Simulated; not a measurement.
## Collinear magnetic orders of Ca2CoSi2O7

A self-consistent run ends on one state, which hangs on the start. Several orders of Ca2CoSi2O7 are therefore started and their energies compared.

Calculated with an electronic-structure code; PBEsol with U = 3.5 eV on Co d; plane-wave spin-polarised DFT, collinear, default PAW files, self-consistent single point.

**What experiment says.**

For Ca2CoSi2O7, melilite (averaged tetragonal structure) (pulverized floating-zone crystal, 3.5 K), “Magnetic Structure and Dielectric State in the Multiferroic Ca2CoSi2O7” (2017, arxiv:1703.05476) gives, by powder neutron diffraction: moment (ordered Co moment, collinear AFM with spins in the c-plane) 2.4 ± 0.2 μB [Model-dependent powder fit with isotropic form factor; single-crystal data in the same …].

Report form: the programs' logs are mostly left out.

In doubt: warnings of the run leave room for a lower electronic state (step 2), so energies may not be the lowest and differences between runs may mislead.

**1. The starting structure**

Symmetry: P-42_1m, No. 113, tetragonal system. The conventional cell has a = 7.844 Å, b = 7.844 Å, c = 5.027 Å, α = 90.00°, β = 90.00°, γ = 90.00°. Nearest to Ca lie 8 O at 2.43 to 2.71 Å. Nearest to Co lie 4 O at 1.94 Å. Nearest to Si lie 4 O at 1.59 to 1.65 Å. O has 2 Si at 1.65 Å and 2 Ca at 2.50 Å nearest. Nearest to O lie 1 Si at 1.59 Å and 3 Ca at 2.47 to 2.71 Å. Nearest to O lie 1 Si at 1.61 Å and 1 Co at 1.94 Å and 2 Ca at 2.43 to 2.68 Å. Farther neighbours and most contacts between anions are not listed.

**2. Run 1 (ferro ++)**

A self-consistent run from these starting moments shows which magnetic state they lead to.

All moments start parallel, the simplest order.

input.yaml reads:

```yaml
crystal:
  lattice:
    - [7.8444, 0.0, 0.0]
    - [0.0, 7.8444, 0.0]
    - [0.0, 0.0, 5.0265]
  atoms:
    - { symbol: Ca, position: [0.331, 0.169, 0.506] }
    - { symbol: Ca, position: [0.169, 0.669, 0.494] }
    - { symbol: Ca, position: [0.669, 0.831, 0.506] }
    - { symbol: Ca, position: [0.831, 0.331, 0.494] }
    - { symbol: Co, position: [0.0, 0.0, 0.0], spin: 3.0 }
    - { symbol: Co, position: [0.5, 0.5, 0.0], spin: 3.0 }
    - { symbol: Si, position: [0.1391, 0.3609, 0.9383] }
    - { symbol: Si, position: [0.3609, 0.8609, 0.0617] }
    - { symbol: Si, position: [0.8609, 0.6391, 0.9383] }
    - { symbol: Si, position: [0.6391, 0.1391, 0.0617] }
    - { symbol: O, position: [0.0, 0.5, 0.823] }
    - { symbol: O, position: [0.5, 0.0, 0.177] }
    - { symbol: O, position: [0.1399, 0.3601, 0.2554] }
    - { symbol: O, position: [0.3601, 0.8601, 0.7446] }
    - { symbol: O, position: [0.8601, 0.6399, 0.2554] }
    - { symbol: O, position: [0.6399, 0.1399, 0.7446] }
    - { symbol: O, position: [0.0795, 0.1896, 0.7864] }
    - { symbol: O, position: [0.1896, 0.9205, 0.2136] }
    - { symbol: O, position: [0.9205, 0.8104, 0.7864] }
    - { symbol: O, position: [0.8104, 0.0795, 0.2136] }
    - { symbol: O, position: [0.5795, 0.3104, 0.2136] }
    - { symbol: O, position: [0.6896, 0.5795, 0.7864] }
    - { symbol: O, position: [0.4205, 0.6896, 0.2136] }
    - { symbol: O, position: [0.3104, 0.4205, 0.7864] }
magnetization:
  spin_polarized: true
kpoints:
  mp_grid: { grid: [4, 4, 6] }
hamiltonian:
  xc: pbesol
  hubbard: { sites: [{ species: Co, l: d, u_eff: 3.5 }] }
scf:
  occupations: { method: fermi_dirac, width: 0.02 }
checkpoint:
  write: ground.run
  compress: false
  write_wavefunctions: false
  write_every: 100000
```

The run is started by

```bash
$ dft run input.yaml --threads 32 --pin off --max-ram 92160MiB --backend cuda --events-out ev --progress --plain --runs-dir out --max-vram 78GiB
```

It took 7.8 s on 1 × NVIDIA GB200 with 32 threads of Arm Neoverse V2, shared host; peak memory 3.7 GiB.

Site moment by atom:

| atom | site moment (μB) |
| --- | --- |
| Ca1 | 0.00 |
| Ca2 | 0.00 |
| Ca3 | 0.00 |
| Ca4 | 0.00 |
| Co5 | 2.43 |
| Co6 | 2.43 |
| Si7 | 0.00 |
| Si8 | 0.00 |
| Si9 | 0.00 |
| Si10 | 0.00 |
| O11 | 0.00 |
| O12 | 0.00 |
| O13 | 0.00 |
| O14 | 0.00 |
| O15 | 0.00 |
| O16 | 0.00 |
| O17 | 0.04 |
| O18 | 0.04 |
| O19 | 0.04 |
| O20 | 0.04 |
| O21 | 0.04 |
| O22 | 0.04 |
| O23 | 0.04 |
| O24 | 0.04 |

The run ends ferromagnetic, with moments up to 2.43 μB.

**3. Order 2, typed as antiferro +−**

Now an order with opposed moments, at the same cutoff and smearing.

The shells start from the occupation matrices of the lowest run so far, in the hope that the orders share one orbital state.

input.yaml, as its differences from that of step 2:

```diff
@@ -11,3 +11,3 @@
     - { symbol: Co, position: [0.0, 0.0, 0.0], spin: 3.0 }
-    - { symbol: Co, position: [0.5, 0.5, 0.0], spin: 3.0 }
+    - { symbol: Co, position: [0.5, 0.5, 0.0], spin: -3.0 }
     - { symbol: Si, position: [0.1391, 0.3609, 0.9383] }
@@ -36,5 +36,38 @@
   xc: pbesol
-  hubbard: { sites: [{ species: Co, l: d, u_eff: 3.5 }] }
+  hubbard:
+    occupation_matrices:
+      a4_more:
+        matrix:
+          - [0.9977, 0.0, 0.0, 0.0, 0.0]
+          - [0.0, 0.9917, 0.0, 0.0, 0.0]
+          - [0.0, 0.0, 0.9917, 0.0, 0.0]
+          - [0.0, 0.0, 0.0, 0.9954, 0.0024]
+          - [0.0, 0.0, 0.0, 0.0024, 0.9953]
+      a4_less:
+        matrix:
+          - [0.9949, 0.0, 0.0, 0.0, 0.0]
+          - [0.0, 0.1017, 0.0, 0.0, 0.0]
+          - [0.0, 0.0, 0.1017, 0.0, 0.0]
+          - [0.0, 0.0, 0.0, 0.5695, 0.4368]
+          - [0.0, 0.0, 0.0, 0.4368, 0.5463]
+      a5_more:
+        matrix:
+          - [0.9977, 0.0, 0.0, 0.0, 0.0]
+          - [0.0, 0.9917, 0.0, 0.0, 0.0]
+          - [0.0, 0.0, 0.9917, 0.0, 0.0]
+          - [0.0, 0.0, 0.0, 0.9954, -0.0024]
+          - [0.0, 0.0, 0.0, -0.0024, 0.9953]
+      a5_less:
+        matrix:
+          - [0.9949, 0.0, 0.0, 0.0, 0.0]
+          - [0.0, 0.1017, 0.0, 0.0, 0.0]
+          - [0.0, 0.0, 0.1017, 0.0, 0.0]
+          - [0.0, 0.0, 0.0, 0.5695, -0.4368]
+          - [0.0, 0.0, 0.0, -0.4368, 0.5463]
+    sites:
+      - { site: 4, l: d, u_eff: 3.5, starting_ns: [{ spin: up, occupation_matrix: a4_more }, { spin: down, occupation_matrix: a4_less }] }
+      - { site: 5, l: d, u_eff: 3.5, starting_ns: [{ spin: up, occupation_matrix: a5_less }, { spin: down, occupation_matrix: a5_more }] }
 scf:
   occupations: { method: fermi_dirac, width: 0.02 }
+  lower_state_search: "off"
 checkpoint:
```

Elapsed: 3.4 s, on 1 × NVIDIA GB200 with 32 threads; peak memory 1.4 GiB; 23 s of CPU time.

Site moment by atom:

| atom | site moment (μB) |
| --- | --- |
| Ca1 | 0.00 |
| Ca2 | 0.00 |
| Ca3 | 0.00 |
| Ca4 | 0.00 |
| Co5 | 2.43 |
| Co6 | -2.43 |
| Si7 | 0.00 |
| Si8 | 0.00 |
| Si9 | 0.00 |
| Si10 | 0.00 |
| O11 | 0.00 |
| O12 | 0.00 |
| O13 | 0.00 |
| O14 | 0.00 |
| O15 | 0.00 |
| O16 | 0.00 |
| O17 | 0.04 |
| O18 | 0.04 |
| O19 | 0.04 |
| O20 | 0.04 |
| O21 | -0.04 |
| O22 | -0.04 |
| O23 | -0.04 |
| O24 | -0.04 |

The run ends antiferromagnetic, with moments up to 2.43 μB, 0.405 meV an atom below the first run in free energy.

**4. Start 3: ferro ++**

The density is converged from the given moments; the state reached depends on that start.

The same order again, its shells started from the orbital state of the lowest run.

input.yaml, as its differences from that of step 3:

```diff
@@ -11,3 +11,3 @@
     - { symbol: Co, position: [0.0, 0.0, 0.0], spin: 3.0 }
-    - { symbol: Co, position: [0.5, 0.5, 0.0], spin: -3.0 }
+    - { symbol: Co, position: [0.5, 0.5, 0.0], spin: 3.0 }
     - { symbol: Si, position: [0.1391, 0.3609, 0.9383] }
@@ -41,5 +41,5 @@
           - [0.9977, 0.0, 0.0, 0.0, 0.0]
-          - [0.0, 0.9917, 0.0, 0.0, 0.0]
-          - [0.0, 0.0, 0.9917, 0.0, 0.0]
-          - [0.0, 0.0, 0.0, 0.9954, 0.0024]
+          - [0.0, 0.9915, 0.0, 0.0, 0.0]
+          - [0.0, 0.0, 0.9915, 0.0, 0.0]
+          - [0.0, 0.0, 0.0, 0.9953, 0.0024]
           - [0.0, 0.0, 0.0, 0.0024, 0.9953]
@@ -48,6 +48,6 @@
           - [0.9949, 0.0, 0.0, 0.0, 0.0]
-          - [0.0, 0.1017, 0.0, 0.0, 0.0]
-          - [0.0, 0.0, 0.1017, 0.0, 0.0]
-          - [0.0, 0.0, 0.0, 0.5695, 0.4368]
-          - [0.0, 0.0, 0.0, 0.4368, 0.5463]
+          - [0.0, 0.1026, 0.0, 0.0, 0.0]
+          - [0.0, 0.0, 0.1026, 0.0, 0.0]
+          - [0.0, 0.0, 0.0, 0.5686, 0.4366]
+          - [0.0, 0.0, 0.0, 0.4366, 0.5476]
       a5_more:
@@ -55,5 +55,5 @@
           - [0.9977, 0.0, 0.0, 0.0, 0.0]
-          - [0.0, 0.9917, 0.0, 0.0, 0.0]
-          - [0.0, 0.0, 0.9917, 0.0, 0.0]
-          - [0.0, 0.0, 0.0, 0.9954, -0.0024]
+          - [0.0, 0.9915, 0.0, 0.0, 0.0]
+          - [0.0, 0.0, 0.9915, 0.0, 0.0]
+          - [0.0, 0.0, 0.0, 0.9953, -0.0024]
           - [0.0, 0.0, 0.0, -0.0024, 0.9953]
@@ -62,9 +62,9 @@
           - [0.9949, 0.0, 0.0, 0.0, 0.0]
-          - [0.0, 0.1017, 0.0, 0.0, 0.0]
-          - [0.0, 0.0, 0.1017, 0.0, 0.0]
-          - [0.0, 0.0, 0.0, 0.5695, -0.4368]
-          - [0.0, 0.0, 0.0, -0.4368, 0.5463]
+          - [0.0, 0.1026, 0.0, 0.0, 0.0]
+          - [0.0, 0.0, 0.1026, 0.0, 0.0]
+          - [0.0, 0.0, 0.0, 0.5686, -0.4366]
+          - [0.0, 0.0, 0.0, -0.4366, 0.5476]
     sites:
       - { site: 4, l: d, u_eff: 3.5, starting_ns: [{ spin: up, occupation_matrix: a4_more }, { spin: down, occupation_matrix: a4_less }] }
-      - { site: 5, l: d, u_eff: 3.5, starting_ns: [{ spin: up, occupation_matrix: a5_less }, { spin: down, occupation_matrix: a5_more }] }
+      - { site: 5, l: d, u_eff: 3.5, starting_ns: [{ spin: up, occupation_matrix: a5_more }, { spin: down, occupation_matrix: a5_less }] }
 scf:
```

It took 3 s on 1 × NVIDIA GB200 with 32 threads; peak memory 1.3 GiB; 22 s of CPU time.

Site moment by atom:

(Unchanged from step 2.)

The run ends ferromagnetic, with moments up to 2.43 μB.

It ends on the same state as the earlier run of this order.

**5. The states side by side**

Lowest of the starts tried; no proof of the ground state. Ranking, by row:

| typed order | final state | order kept | energy over the lowest (meV an atom) | energy (meV a magnetic atom) | largest moment (μB) | net moment (μB a cell) | atoms |
| --- | --- | --- | --- | --- | --- | --- | --- |
| antiferro +- | antiferromagnetic | yes | 0 | 0 | 2.431 | 0 | 24 |
| ferro ++ | ferromagnetic | yes | 0.405 | 4.856 | 2.434 | 6 | 24 |

**6. What came out**

```json
{"lowest state found": "antiferromagnetic (typed antiferro +−)", "largest site moment in that state": "2.43 μB", "net moment a cell in that state": "0 μB", "next state": "ferromagnetic, 4.86 meV a magnetic atom higher"}
```

In words: Of the runs that finished, the antiferromagnetic state from the start «antiferro +−» lies lowest, with moments up to 2.43 μB, 4.9 meV a magnetic atom below the next, a ferromagnetic state. The moments on Co change by no more than 1 % between the orders, so they keep their size.

**Limits.** Only 2 distinct collinear end states were compared; further patterns, canted and longer-period orders are not in the ranking. Computed site moments are spin alone, inside a sphere; measured ones hold the orbital part as well. The cell is a database entry; whether it is the phase that this substance takes at low temperature was not checked, so the results belong to this structure alone. The program's own search for lower states was off in the run that this rests on.

Computed beside measured:

| quantity | measured | PBEsol with U = 3.5 eV on Co d |
| --- | --- | --- |
| moment (Co) (μB) | 2.4 | 2.43 (+1.3 %) |

Measured values from arxiv:1703.05476 (2017).

Verdict: The moment is off by +1.3 %. No cell relaxation is part of this session.

[Logs and program files are shortened in this print: banners, set-up blocks, solver, clock and traceback lines can be left out without a mark of their own.]

[Logs are printed without paths, hosts, clocks, repeated set-up lines and the standing remarks that a program may print on its own settings, such as how far it seeks lower states.]

[Hosts, paths, dates, database ids (printed as entryN), source tags and the programs' standing remarks are cut or masked in the printed files.]

[Where a cell is said to come from a database of computed structures, the database is the Materials Project.]
